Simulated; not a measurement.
# Formation energy and levels of the hydrogen on a lattice site H_F in LiF (Fm-3m)

Wanted: the transition levels of a hydrogen on a lattice site in LiF (Fm-3m), from a cell of 54 host atoms with 1 F taken out and 1 H put in.

Program: an electronic-structure code. Level of theory: place-levels on PBEsol runs: charge-transition levels and formation energies with image-charge correction and potential alignment at the atomic sites; PAW set soft_1. Results are calculated unless marked as measured.

This is a report of a sequence of runs, with most program output left out.

### 1. Starting point

The cell holds 54 atoms: 27 Li, 26 F and 1 H. Its edges and angles: a = 8.499 Å, b = 8.499 Å, c = 8.499 Å, α = 60.0°, β = 60.0°, γ = 60.0°. It derives from LiF (space group Fm-3m). Nearest the centre at fractional (0.500, 0.500, 0.500): H28 at 0.00 Å, Li47 at 2.00 Å, Li45 at 2.00 Å, Li51 at 2.00 Å, Li35 at 2.00 Å, Li33 at 2.00 Å, Li29 at 2.00 Å, F44 at 2.83 Å.

Structure file:

```xyz
54
Lattice="0.0000 6.0099 6.0099 6.0099 0.0000 6.0099 6.0099 6.0099 0.0000" Properties=species:S:1:pos:R:3 pbc="T T T"
Li    0.0000    0.0000    0.0000
F     2.0033    2.0033    2.0033
Li    2.0033    2.0033    0.0000
F     4.0066    4.0066    2.0033
Li    4.0066    4.0066    0.0000
F     6.0099    6.0099    2.0033
Li    2.0033    0.0000    2.0033
F     4.0066    2.0033    4.0066
Li    4.0066    2.0033    2.0033
F     6.0099    4.0066    4.0066
Li    6.0099    4.0066    2.0033
F     8.0132    6.0099    4.0066
Li    4.0066    0.0000    4.0066
F     6.0099    2.0033    6.0099
Li    6.0099    2.0033    4.0066
F     8.0132    4.0066    6.0099
Li    8.0132    4.0066    4.0066
F    10.0165    6.0099    6.0099
Li    0.0000    2.0033    2.0033
F     2.0033    4.0066    4.0066
Li    2.0033    4.0066    2.0033
F     4.0066    6.0099    4.0066
Li    4.0066    6.0099    2.0033
F     6.0099    8.0132    4.0066
Li    2.0033    2.0033    4.0066
F     4.0066    4.0066    6.0099
Li    4.0066    4.0066    4.0066
H     6.0099    6.0099    6.0099
Li    6.0099    6.0099    4.0066
F     8.0132    8.0132    6.0099
Li    4.0066    2.0033    6.0099
F     6.0099    4.0066    8.0132
Li    6.0099    4.0066    6.0099
F     8.0132    6.0099    8.0132
Li    8.0132    6.0099    6.0099
F    10.0165    8.0132    8.0132
Li    0.0000    4.0066    4.0066
F     2.0033    6.0099    6.0099
Li    2.0033    6.0099    4.0066
F     4.0066    8.0132    6.0099
Li    4.0066    8.0132    4.0066
F     6.0099   10.0165    6.0099
Li    2.0033    4.0066    6.0099
F     4.0066    6.0099    8.0132
Li    4.0066    6.0099    6.0099
F     6.0099    8.0132    8.0132
Li    6.0099    8.0132    6.0099
F     8.0132   10.0165    8.0132
Li    4.0066    4.0066    8.0132
F     6.0099    6.0099   10.0165
Li    6.0099    6.0099    8.0132
F     8.0132    8.0132   10.0165
Li    8.0132    8.0132    8.0132
F    10.0165   10.0165   10.0165
```

Known beforehand: the electronic dielectric constant, 2.09, and the static one, 9.46, from a response run on this crystal (DFPT, PBEsol) at that run's own cell.

The cell's shortest repeat is 8.5 Å.

### 2. What was run first

Levels follow from differences of total energies between charge states, each relaxed by itself.

Random displacements of about 0.05 Å break the site symmetry at the start, so that the relaxation can reach a distorted minimum if there is one. Forces are taken at one point at (¼, ¼, ¼). The cell holds 1 electron more than the neutral one, with a uniform background that keeps it neutral on the whole. The electron count is odd, so at least one spin is unpaired; this run locks the moment at 1 μB.

The sampling was tested on the host first: at the k-points planned (1x1x1 shifted 0.25 0.25 0.25) its energy lies 0.006 eV an atom from the dense-mesh value, under the bound of 0.02 eV set for this test; that bounds the host's error, not the defect's.

One of the inputs; charge, spin and start change from state to state.

qm1_M1.relax/input.yaml

```yaml
crystal:
  lattice:
    - [0.0, 2.00329385, 2.00329385]
    - [2.00329385, 0.0, 2.00329385]
    - [2.00329385, 2.00329385, 0.0]
  atoms:
    - { symbol: Li, position: [0.0, 0.0, 0.0] }
    - { symbol: F, position: [0.5, 0.5, 0.5] }
  supercell: [3, 3, 3]
  defects: [{ substitution: { at: 27, symbol: H } }]
total_charge: -1
basis:
  ecutwfc: 420
  xc_grid: 2
hamiltonian:
  xc: pbesol
  pseudopotentials: { kind: paw, paw: { folder: soft_1 }, xc_functional: pbe }
kpoints:
  mp_grid: { grid: [1, 1, 1], shift: [0.25, 0.25, 0.25] }
magnetization:
  spin_polarized: true
  initial_magnetization: 1
  spin_locking: { lock_magnetization: hard }
scf:
  occupations: { method: fixed }
  max_iter: 100
output:
  forces: true
  charged_corrections: { epsilon: 2.09, static_epsilon: 9.46 }
relax:
  f_tol: 0.02
  max_steps: 80
  random_displacement: { amplitude: 0.05, seed: 3658 }
checkpoint:
  write: "../qm1_M1.relax.run"
  compress: false
  write_wavefunctions: true
  write_every: 100000
```

Started as:

```sh
dft run input.yaml --threads 4 --pin off --max-ram 7536MiB --backend cpu --events-out ev --progress --plain --runs-dir out
```

Defect states can disperse in a cell of this size, so the energy is taken again at a 2×2×2 shifted mesh, on the relaxed structure.

The run of this state that the levels use, under PBEsol:

qm1_M1.point/input.yaml

```yaml
crystal:
  checkpoint: "../qm1_M1.relax.run"
  host: checkpoint
total_charge: -1
basis:
  ecutwfc: 420
  xc_grid: 2
hamiltonian:
  xc: pbesol
  pseudopotentials: { kind: paw, paw: { folder: soft_1 }, xc_functional: pbe }
kpoints:
  mp_grid: { grid: [2, 2, 2], shift: [0.5, 0.5, 0.5] }
magnetization:
  spin_polarized: true
  initial_magnetization: 1
  spin_locking: { lock_magnetization: hard }
scf:
  occupations: { method: fermi_dirac, width: 0.01 }
  max_iter: 100
output:
  forces: true
  eigenvalues: true
  charged_corrections:
    epsilon: 2.09
    static_epsilon: 9.46
    defect_position: [0.5, 0.5, 0.5]
  eigenstates: { localisation: true }
  populations: true
  efg: {}
  band_densities: [{ bands: [v1, v1] }, { bands: [c1, c1] }]
  write_density: true
  write_potential: true
  volumetric_format: npy
checkpoint:
  read: "../qm1_M1.relax.run"
  write: "../qm1_M1.point.run"
  compress: false
  write_wavefunctions: false
  write_every: 100000
```

Relaxations under PBEsol at one point at (¼, ¼, ¼); times on 4 threads of Arm Neoverse V1, shared host:

```tsv
charge	moment (μB)	occupations	outcome	steps	largest displacement against the far atoms (Å)	time
−1	1	fixed	converged	4	0.01	28 s
0	0	fixed	converged	4	0.01	13 s
+1	1	fixed	converged	5	0.20	32 s
```

Single points under PBEsol at a 2×2×2 shifted mesh; times on 4 threads of Arm Neoverse V1, shared host:

```tsv
charge	moment (μB)	occupations	outcome	time
−1	1	fermi-dirac	converged	65 s
0	0	fermi-dirac	converged	27 s
+1	1	fermi-dirac	converged	57 s
```

Distances (Å) from H28 to the nearest atoms after relaxation with PBEsol:

```tsv
charge	moment (μB)	1.	2.	3.	4.	5.	6.
−1	1	Li 2.00	Li 2.00	Li 2.00	Li 2.00	Li 2.01	Li 2.01
0	0	Li 2.01	Li 2.01	Li 2.01	Li 2.01	Li 2.01	Li 2.01
+1	1	Li 2.20	Li 2.20	Li 2.20	Li 2.21	Li 2.21	Li 2.21
```

### 3. Placing the levels, PBEsol

A charged cell interacts with its images and the background, and its potential has another zero than the host's. place-levels removes the first by a point-charge model, screened by the static dielectric constant since the ions have relaxed around the charge, and the second by comparing potentials at atoms far from the defect.

The host is a run of the defect-free crystal in the same cutoffs, grids and k-points, so that basis and sampling errors cancel in part in the differences. The host is run in a cell of 2 atoms on a matching mesh. Its band edges are searched through the zone by a band path, so the gap is smaller than, or equal to, that on the mesh. Chemical potentials are energies per atom of F (F2 molecule) and H (H2 molecule), run with the same functional and cutoff.

levels.point.yaml

```yaml
host:
  run: host.point.run
states: [qm1_M1.point.run, q0.point.run, qp1_M1.point.run]
geometry_from:
  qm1_M1.point.run: qm1_M1.relax.run
  q0.point.run: q0.relax.run
  qp1_M1.point.run: qp1_M1.relax.run
chemical_potentials:
  F:
    energy: -797.650638
    dataset: "<sha256 of the dataset>"
  H:
    energy: -15.609228
    dataset: "<sha256 of the dataset>"
epsilon: 2.09
static_epsilon: 9.46
vertical:
  - { from: qm1_M1.point.run, to: qm1_M1.point_neutral.run }
  - { from: qp1_M1.point.run, to: qp1_M1.point_neutral.run }
```

Started as:

```sh
dft place-levels levels.point.yaml -- --threads 4 --pin off --max-ram 7536MiB
```

The job ended after 0.33 s (4 threads of Arm Neoverse V1, shared host).

Under PBEsol the gap is 9.06 eV, (+1/0) 1.90, (0/−1) 9.14 (outside the gap) (with band filling) eV.

Levels between the charges placed, in eV above the valence top:

```tsv
	gap (eV)	(+1/0)	(0/−1)
PBEsol	9.06	1.90	9.14
```

Corrections by state:

```tsv
charge	moment (μB)	image terms and alignment (eV)	band filling (eV)	ε used	over the lowest of its charge, as the program ranks them, band filling apart (eV)
+1	1.0	0.154	-	9.46	0.000
0	0.0	0.000	-	-	0.000
−1	1.0	0.390	-0.655	9.46	0.000
```

The charged structures listed were also run neutral, and place-levels reads from each pair, by the potential or the spins, how wide the charge is by which they differ; that can be the carrier of either run.

```tsv
charge	rms radius (Å)	spread where it is widest against the cell (Å)	wide from (Å)	reading
+1	0.9	0.53	1.20	narrow
−1	5.6	3.35	1.20	wide
```

The neutral runs of these pairs need not share the spin of the lowest neutral state, and very wide values only mean spread over the cell.

From the program's caveats on the states, each cut to its opening words:

- charge +1 (1 μB), 0, −1 (1 μB): its alignment with the host at atomic sites is doubtful: the cell is too small to show whether the defect's potential has decayed: take a larger one
- charge −1 (1 μB): it parts from the run at its places by a charge that spreads by about 3.4 Å along one vector (1.2 Å or more is wide), by its potential at epsilon 2.09, taken [...]
- charge −1 (1 μB): a band-filling correction moves a carrier to the host's band edge, which changes its energy by -0.655 eV
- charge −1 (1 μB): its moments are held at its close (magnetization.spin_locking), by a field of 0.119 eV a Bohr magneton, and its energy and levels are of the state that this [...]

The host's formation energy from the elements is -2.957 eV per atom; it sets how far the chemical potentials can move.

Limit set by the element alone; other compounds of these elements are not counted. Chemical potentials from the elements' reference states: F 0.00 eV, Li -5.91 eV, H 0.00 eV. Formation energies (F-rich), with the Fermi level at the valence top and at the conduction bottom (gap 9.06 eV):

```tsv
charge	at valence top (eV)	at conduction bottom (eV)	correction included (eV)
+1	3.25	12.31	0.15
0	5.15	5.15	0.00
−1	14.28	5.23	-0.26
```

Fermi level (eV), lowest formation energy (eV) and a bar from the least value:
```
     0.00       3.25 
     0.82       4.07 #############
     1.65       4.90 ##########################
     2.47       5.15 ##############################
     3.29       5.15 ##############################
     4.11       5.15 ##############################
     4.94       5.15 ##############################
     5.77       5.15 ##############################
     6.59       5.15 ##############################
     7.41       5.15 ##############################
     8.23       5.15 ##############################
     9.06       5.15 ##############################
```

Limit set by the element alone; other compounds of these elements are not counted. Chemical potentials from the elements' reference states: Li 0.00 eV, F -5.91 eV, H 0.00 eV. Formation energies (Li-rich), with the Fermi level at the valence top and at the conduction bottom (gap 9.06 eV):

```tsv
charge	at valence top (eV)	at conduction bottom (eV)	correction included (eV)
+1	-2.66	6.39	0.15
0	-0.77	-0.77	0.00
−1	8.37	-0.69	-0.26
```

```csv
Fermi level (eV),lowest formation energy (eV)
0.00,-2.66
0.82,-1.84
1.65,-1.02
2.47,-0.77
3.29,-0.77
4.11,-0.77
4.94,-0.77
5.77,-0.77
6.59,-0.77
7.41,-0.77
8.23,-0.77
9.06,-0.77
```

### 4. Effect of the sampling

The relaxations' own energies give the levels at their sampling, for comparison.

levels.relax_mesh.yaml

```yaml
host:
  run: host.relax.run
states: [qm1_M1.relax.run, q0.relax.run, qp1_M1.relax.run]
chemical_potentials:
  F:
    energy: -797.650638
    dataset: "<sha256 of the dataset>"
  H:
    energy: -15.609228
    dataset: "<sha256 of the dataset>"
```

Started as:

```sh
dft place-levels levels.relax_mesh.yaml -- --threads 4 --pin off --max-ram 7536MiB
```

The job ended after 0.11 s (4 threads).

Levels between neighbouring charges, in eV above the valence top:

```tsv
	gap (eV)	(+1/0)	(0/−1)
one point at (¼, ¼, ¼)	9.05	1.83	9.13
a 2×2×2 shifted mesh	9.06	1.90	9.14
```

Going from one point at (¼, ¼, ¼) to a 2×2×2 shifted mesh moves the levels that carry no band-filling term by up to 0.07 eV and formation energies against the elements by up to 0.10 eV; band-filling terms, which differ between samplings, are in these energies.

### 5. place-levels, r2SCAN

r2SCAN on the same structure is run to see how far the result rests on the functional, though not on the errors that semilocal functionals share; the sampling changes too, to one point at (¼, ¼, ¼), so differences hold both changes.

qm1_M1.r2scan/input.yaml

```yaml
crystal:
  checkpoint: "../qm1_M1.relax.run"
  host: checkpoint
total_charge: -1
basis:
  ecutwfc: 500
  xc_grid: 2
hamiltonian:
  xc: r2scan
  pseudopotentials: { kind: paw, paw: { folder: soft_1 } }
kpoints:
  mp_grid: { grid: [1, 1, 1], shift: [0.25, 0.25, 0.25] }
magnetization:
  spin_polarized: true
  initial_magnetization: 1
  spin_locking: { lock_magnetization: hard }
scf:
  occupations: { method: fermi_dirac, width: 0.01 }
  max_iter: 100
output:
  forces: true
  eigenvalues: true
  charged_corrections:
    epsilon: 2.09
    static_epsilon: 9.46
    defect_position: [0.5, 0.5, 0.5]
checkpoint:
  write: "../qm1_M1.r2scan.run"
  compress: false
  write_wavefunctions: false
  write_every: 100000
```

Wall time 35 s (4 threads); peak memory 1.5 GiB.

levels.r2scan.yaml

```yaml
host:
  run: host.r2scan.run
  levels_from: { run: edges.r2scan.run }
states: [qm1_M1.r2scan.run, q0.r2scan.run, qp1_M1.r2scan.run]
geometry_from:
  qm1_M1.r2scan.run: qm1_M1.relax.run
  q0.r2scan.run: q0.relax.run
  qp1_M1.r2scan.run: qp1_M1.relax.run
chemical_potentials:
  F:
    energy: -806.862156
    dataset: "<sha256 of the dataset>"
  H:
    energy: -15.945394
    dataset: "<sha256 of the dataset>"
```

Started as:

```sh
dft place-levels levels.r2scan.yaml -- --threads 4 --pin off --max-ram 7536MiB
```

It took 0.23 s on 4 threads.

Under r2SCAN the gap is 10.22 eV, (+1/0) 2.27, (0/−1) 10.29 (outside the gap) (with band filling) eV.

### 6. A changed set-up

In this try the input is made faulty on purpose, to show what that does.

A choice is tested by changing it alone.

levels.try0.yaml is levels.point.yaml with these lines changed:

```diff
-static_epsilon: 9.46
+static_epsilon: 2.09
```

Started as:

```sh
dft place-levels levels.try0.yaml -- --threads 4 --pin off --max-ram 7536MiB
```

It took 0.33 s on 4 threads of Arm Neoverse V1, shared host.

The change: the electronic dielectric constant for relaxed ions.

Levels in eV above the valence top; the changed ones are not the defect's:

```tsv
	gap (eV)	(+1/0)	(0/−1)
changed	9.06	1.21	9.14
as set up	9.06	1.90	9.14
```

The largest shift is 0.69 eV, band-filling terms included.

### 7. Side by side

Levels between neighbouring charges, in eV above each run's own valence top:

```tsv
	gap (eV)	(+1/0)	(0/−1)	CPU time a state at this stage (restarts are quicker than cold starts)
PBEsol, 2×2×2 shifted mesh	9.06	1.90	9.14	3.1 min
r2SCAN on PBEsol structures, (¼, ¼, ¼)	10.22	2.27	10.29	1.7 min
```

### 8. Summary of results

| Quantity | Value |
| --- | --- |
| gap of the host | 9.06 eV (PBEsol) |
| level (plus 1/0) | 1.90 eV above the valence top |
| level (0/minus 1) | 9.14 eV above the valence top, past the conduction bottom (9.79 eV above the valence top without the band-filling term) |
| lowest of the charges placed, just above the valence top (0.02 eV) | +1 |
| lowest of the charges placed, just below the conduction bottom (0.02 eV) | 0 |
| lowest formation energy at mid-gap of the charges run, F-rich | 5.15 eV |
| lowest formation energy at mid-gap of the charges run, Li-rich | -0.77 eV |

Of the charges placed (−1, 0 and +1), the lowest changes at 1.90 eV (+1/0) above the valence top, in a gap of 9.06 eV. Charges above +1 were not placed, so these runs say nothing of levels that involve them. States placed: +1 at 1 μB; 0 at 0 μB; −1 at 1 μB. Other spin states or structures, where not listed, weren't placed. The program finds carriers beyond a band edge of the host and adds a band-filling term at charge −1 (-0.65 eV); steps to such a charge show no bound level, and a defect level inside a band would be read the same way. H is taken at its element; compounds, which aren't counted here, bound the chemical potentials and would shift these formation energies. The lowest formation energy (Li-rich) is negative across the gap, so the defect would form by itself: these chemical potentials lie beyond what competing compounds allow, or the host is unstable against it. Going from one point at (¼, ¼, ¼) to a 2×2×2 shifted mesh moves the levels that carry no band-filling term by up to 0.07 eV and formation energies against the elements by up to 0.10 eV; band-filling terms, which differ between samplings, are in these energies. The program doubts the alignment of potentials for at least one state, a sign that the cell is small. What this leaves open: the images are only 8.5 Å apart; PBEsol makes the gap too small and tends to spread out bound carriers; where a gas molecule sets a chemical potential or the host's formation energy, its binding is uncorrected; force components of up to 0.11 eV/Å remain in a run at the final settings.

[Logs are printed without paths, hosts, clocks, repeated set-up lines and the standing remarks that a program may print on its own settings, such as how far it seeks lower states.]

[Hosts, paths, dates, database ids (printed as entryN), source tags and the programs' standing remarks are cut or masked in the printed files.]

[Where a table of states has a column of steps, it counts the stored structures, which are thinned; the runs took as many ionic steps or more.]

[A defect's name tells the site on which it was built; relaxed atoms can leave that site.]

[For some hosts the program warned that the k-mesh of the response run may be too coarse for force constants and the static dielectric constant; such warnings are not shown here.]
